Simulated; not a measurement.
**Fe3Ge: parallel and opposed starts**

Aim: find out whether Fe3Ge carries moments, and which collinear order costs least.

Calculated with an electronic-structure code; PBEsol; plane-wave spin-polarised DFT, collinear, default PAW files, self-consistent single point.

This is a report of a sequence of runs, with most program output left out.

In doubt: warnings of the run leave room for a lower electronic state (steps 3, 4, 5, 6), so energies may not be the lowest and differences between runs may mislead.

### 1. Starting point

Symmetry: Pm-3m, No. 221, cubic system. Conventional cell: a = 3.661 Å, b = 3.661 Å, c = 3.661 Å, α = 90.00°, β = 90.00°, γ = 90.00°. Nearest to Fe lie 4 Ge at 2.59 Å and 8 Fe at 2.59 Å. Nearest to Ge lie 12 Fe at 2.59 Å. Farther neighbours are not listed.

Coordinates:

```cif
data_structure
_symmetry_space_group_name_H-M 'Pm-3m'
_symmetry_Int_Tables_number 221
_cell_length_a 3.6605
_cell_length_b 3.6605
_cell_length_c 3.6605
_cell_angle_alpha 90.000
_cell_angle_beta 90.000
_cell_angle_gamma 90.000
_cell_volume 49.05
loop_
_atom_site_label
_atom_site_type_symbol
_atom_site_symmetry_multiplicity
_atom_site_Wyckoff_symbol
_atom_site_fract_x
_atom_site_fract_y
_atom_site_fract_z
_atom_site_occupancy
Fe1 Fe 3 c 0.00000 0.50000 0.50000 1
Ge1 Ge 1 a 0.00000 0.00000 0.00000 1
```

### 2. Run 1 (ferro +++)

The first start has every moment pointing the same way.

input.yaml reads:

```yaml
crystal:
  lattice:
    - [3.66050052, 0.0, 0.0]
    - [0.0, 3.66050052, 0.0]
    - [0.0, 0.0, 3.66050052]
  atoms:
    - { symbol: Fe, position: [0.0, 0.5, 0.5], spin: 2.8 }
    - { symbol: Fe, position: [0.5, 0.5, 0.0], spin: 2.8 }
    - { symbol: Fe, position: [0.5, 0.0, 0.5], spin: 2.8 }
    - { symbol: Ge, position: [0.0, 0.0, 0.0] }
magnetization:
  spin_polarized: true
kpoints:
  mp_grid: { grid: [10, 10, 10] }
hamiltonian:
  xc: pbesol
scf:
  occupations: { method: fermi_dirac, width: 0.1 }
checkpoint:
  write: ground.run
  compress: false
  write_wavefunctions: false
  write_every: 100000
```

Started as:

```bash
dft run input.yaml --threads 2 --pin off --max-ram 5120MiB --backend cpu --events-out ev --progress --plain --runs-dir out
```

Run time: 9.7 s. Hardware: 2 threads of Arm Neoverse V1, shared host; peak memory 0.49 GiB.

Site moment by atom:

| atom | site moment (μB) |
| --- | --- |
| Fe1 | 2.21 |
| Fe2 | 2.21 |
| Fe3 | 2.21 |
| Ge4 | -0.11 |

The run ends ferromagnetic, with moments up to 2.21 μB.

### 3. Start 2: antiferro q=(0,0,1/2) +−+−+−

Wavevectors q are in fractions of the reciprocal vectors of the first cell as typed.

Now an order with opposed moments, at the same cutoff and smearing.

The cell is doubled to 8 atoms to hold this order.

input.yaml, the sections that differ from step 2:

```yaml
crystal:
  lattice:
    - [3.66050052, 0.0, 0.0]
    - [0.0, 3.66050052, 0.0]
    - [0.0, 0.0, 7.32100104]
  atoms:
    - { symbol: Fe, position: [0.0, 0.5, 0.25], spin: 2.8 }
    - { symbol: Fe, position: [0.0, 0.5, 0.75], spin: -2.8 }
    - { symbol: Fe, position: [0.5, 0.5, 0.0], spin: 2.8 }
    - { symbol: Fe, position: [0.5, 0.5, 0.5], spin: -2.8 }
    - { symbol: Fe, position: [0.5, 0.0, 0.25], spin: 2.8 }
    - { symbol: Fe, position: [0.5, 0.0, 0.75], spin: -2.8 }
    - { symbol: Ge, position: [0.0, 0.0, 0.0] }
    - { symbol: Ge, position: [0.0, 0.0, 0.5] }
kpoints:
  mp_grid: { grid: [10, 10, 5] }
# magnetization, hamiltonian, scf, checkpoint: as in step 2
```

Elapsed: 56 s, on 2 threads; peak memory 0.84 GiB; 1.9 min of CPU time.

Site moment by atom:

| atom | site moment (μB) |
| --- | --- |
| Fe1 | 2.20 |
| Fe2 | -2.20 |
| Fe3 | 2.05 |
| Fe4 | -2.05 |
| Fe5 | 2.20 |
| Fe6 | -2.20 |
| Ge7 | -0.02 |
| Ge8 | 0.02 |

The run ends antiferromagnetic, with moments up to 2.20 μB, 70.4 meV an atom above the first run in free energy.

### 4. Order 3, typed as antiferro q=(0,0,1/2) +−+−−+

A self-consistent run from these starting moments shows which magnetic state they lead to.

This order needs a doubled cell of 8 atoms.

Changes to input.yaml since step 3:

```diff
@@ -10,4 +10,4 @@
     - { symbol: Fe, position: [0.5, 0.5, 0.5], spin: -2.8 }
-    - { symbol: Fe, position: [0.5, 0.0, 0.25], spin: 2.8 }
-    - { symbol: Fe, position: [0.5, 0.0, 0.75], spin: -2.8 }
+    - { symbol: Fe, position: [0.5, 0.0, 0.25], spin: -2.8 }
+    - { symbol: Fe, position: [0.5, 0.0, 0.75], spin: 2.8 }
     - { symbol: Ge, position: [0.0, 0.0, 0.0] }
```

Wall time 58 s (2 threads); peak memory 0.89 GiB; 1.9 min of CPU time.

Site moment by atom:

| atom | site moment (μB) |
| --- | --- |
| Fe1 | 1.94 |
| Fe2 | -1.94 |
| Fe3 | 2.03 |
| Fe4 | -2.03 |
| Fe5 | -1.94 |
| Fe6 | 1.94 |
| Ge7 | -0.02 |
| Ge8 | 0.02 |

The run ends antiferromagnetic, with moments up to 2.03 μB, 130 meV an atom above the first run in free energy.

### 5. Start 4: antiferro q=(0,1/2,1/2) +−+−+−

The density is converged from the given moments; the state reached depends on that start.

This order needs a doubled cell of 8 atoms.

This run holds the same structure in another cell (b 3.661 → 7.321 Å, c 7.321 → 5.177 Å, α 90.0 → 45.0°).

input.yaml, the sections that differ from step 4:

```yaml
crystal:
  lattice:
    - [3.66050052, 0.0, 0.0]
    - [0.0, 7.32100104, 0.0]
    - [0.0, 3.66050052, 3.66050052]
  atoms:
    - { symbol: Fe, position: [0.0, 0.0, 0.5], spin: 2.8 }
    - { symbol: Fe, position: [0.0, 0.5, 0.5], spin: -2.8 }
    - { symbol: Fe, position: [0.5, 0.25, 0.0], spin: 2.8 }
    - { symbol: Fe, position: [0.5, 0.75, 0.0], spin: -2.8 }
    - { symbol: Fe, position: [0.5, 0.75, 0.5], spin: 2.8 }
    - { symbol: Fe, position: [0.5, 0.25, 0.5], spin: -2.8 }
    - { symbol: Ge, position: [0.0, 0.0, 0.0] }
    - { symbol: Ge, position: [0.0, 0.5, 0.0] }
kpoints:
  mp_grid: { grid: [10, 5, 10] }
# magnetization, hamiltonian, scf, checkpoint: as in step 4
```

Wall time 98 s (2 threads); peak memory 1.2 GiB; 3.3 min of CPU time.

The run ends antiferromagnetic, with moments up to 2.12 μB, 96.2 meV an atom above the first run in free energy.

### 6. Start 5: antiferro q=(1/2,1/2,1/2) +−+−+−

The cell is doubled to 8 atoms to hold this order.

This run holds the same structure in another cell (a 3.661 → 7.321 Å, b 7.321 → 5.177 Å, α 45.0 → 60.0°, β 90.0 → 45.0°, γ 90.0 → 45.0°).

input.yaml, the sections that differ from step 5:

```yaml
crystal:
  lattice:
    - [7.32100104, 0.0, 0.0]
    - [3.66050052, 3.66050052, 0.0]
    - [3.66050052, 0.0, 3.66050052]
  atoms:
    - { symbol: Fe, position: [0.5, 0.5, 0.5], spin: 2.8 }
    - { symbol: Fe, position: [0.0, 0.5, 0.5], spin: -2.8 }
    - { symbol: Fe, position: [0.0, 0.5, 0.0], spin: 2.8 }
    - { symbol: Fe, position: [0.5, 0.5, 0.0], spin: -2.8 }
    - { symbol: Fe, position: [0.0, 0.0, 0.5], spin: 2.8 }
    - { symbol: Fe, position: [0.5, 0.0, 0.5], spin: -2.8 }
    - { symbol: Ge, position: [0.0, 0.0, 0.0] }
    - { symbol: Ge, position: [0.5, 0.0, 0.0] }
kpoints:
  mp_grid: { grid: [5, 10, 10] }
# magnetization, hamiltonian, scf, checkpoint: as in step 5
```

It took 30 s on 2 threads; peak memory 0.89 GiB.

The run ends antiferromagnetic, with moments up to 2.02 μB, 102 meV an atom above the first run in free energy.

### 7. The states side by side

Lowest of the starts tried; no proof of the ground state. Ranking, by row:

| typed order | final state | order kept | energy over the lowest (meV an atom) | energy (meV a magnetic atom) | largest moment (μB) | net moment (μB a cell) | atoms |
| --- | --- | --- | --- | --- | --- | --- | --- |
| ferro +++ | ferromagnetic | yes | 0 | 0 | 2.212 | 6.459 | 4 |
| antiferro q=(0,0,1/2) +-+-+- | antiferromagnetic | yes | 70.36 | 93.81 | 2.2 | 0 | 8 |
| antiferro q=(0,1/2,1/2) +-+-+- | antiferromagnetic | yes | 96.16 | 128.2 | 2.122 | 0 | 8 |
| antiferro q=(1/2,1/2,1/2) +-+-+- | antiferromagnetic | yes | 101.7 | 135.6 | 2.019 | 0 | 8 |
| antiferro q=(0,0,1/2) +-+--+ | antiferromagnetic | yes | 130.4 | 173.8 | 2.03 | 0 | 8 |

### 8. Against a Heisenberg model

Couplings from a run on the lowest state (constrained moments), the nearest shells, then any above a tenth of the largest J:

| pair | distance (Å) | mean J (meV) | range within the shell (meV) |
| --- | --- | --- | --- |
| Fe–Fe | 2.59 | 22.1 | 0 |
| Fe–Fe | 3.66 | -0.744 | 5.1 |
| Fe–Fe | 4.48 | -0.836 | 0 |
| Fe–Fe | 5.18 | -1.32 | 6.2 |
| Fe–Fe | 5.79 | 0.855 | 0 |
| Fe–Fe | 6.34 | 0.248 | 0 |
| Fe–Fe | 6.85 | -0.353 | 0 |
| Fe–Fe | 7.32 | -0.690 | 0.39 |

With E = −Σ J e·e over ordered pairs, summed pair by pair out to 7.77 Å, the orders cost (meV a magnetic atom):

| typed order | self-consistent | from the couplings |
| --- | --- | --- |
| ferro +++ | 0.0 | 0.0 |
| antiferro q=(0,0,1/2) +-+-+- | 93.8 | 77.6 |
| antiferro q=(0,1/2,1/2) +-+-+- | 128.2 | 144.1 |
| antiferro q=(1/2,1/2,1/2) +-+-+- | 135.6 | 166.2 |
| antiferro q=(0,0,1/2) +-+--+ | 173.8 | 224.6 |

### 9. Outcome

```
lowest state found                : ferromagnetic (typed ferro +++)
largest site moment in that state : 2.21 μB
net moment a cell in that state   : 6.46 μB
next state                        : antiferromagnetic, 93.8 meV a magnetic atom higher
```

**Reading.** Of the runs that finished, the ferromagnetic state from the start «ferro +++» lies lowest, with moments up to 2.21 μB, 94 meV a magnetic atom below the next, an antiferromagnetic state. The couplings rank the orders as the self-consistent runs do; the largest miss is 50.8 meV, on an order at 174 meV.

What this leaves open: Only free energies at a smearing of 0.1 eV are compared; with states at the Fermi level the differences shift at zero width. Only 5 distinct end states were reached, which is no proof of the ground state: further patterns and wavevectors are not in the ranking. The cell is a computed entry of a database, at its computed volume; whether it is the phase that this substance takes at low temperature was not checked, so the results belong to this structure alone.

[Logs and program files are shortened in this print: banners, set-up blocks, solver, clock and traceback lines can be left out without a mark of their own.]

[Logs are printed without paths, hosts, clocks, repeated set-up lines and the standing remarks that a program may print on its own settings, such as how far it seeks lower states.]

[Hosts, paths, dates, database ids (printed as entryN), source tags and the programs' standing remarks are cut or masked in the printed files.]

[Where a cell is said to come from a database of computed structures, the database is the Materials Project.]
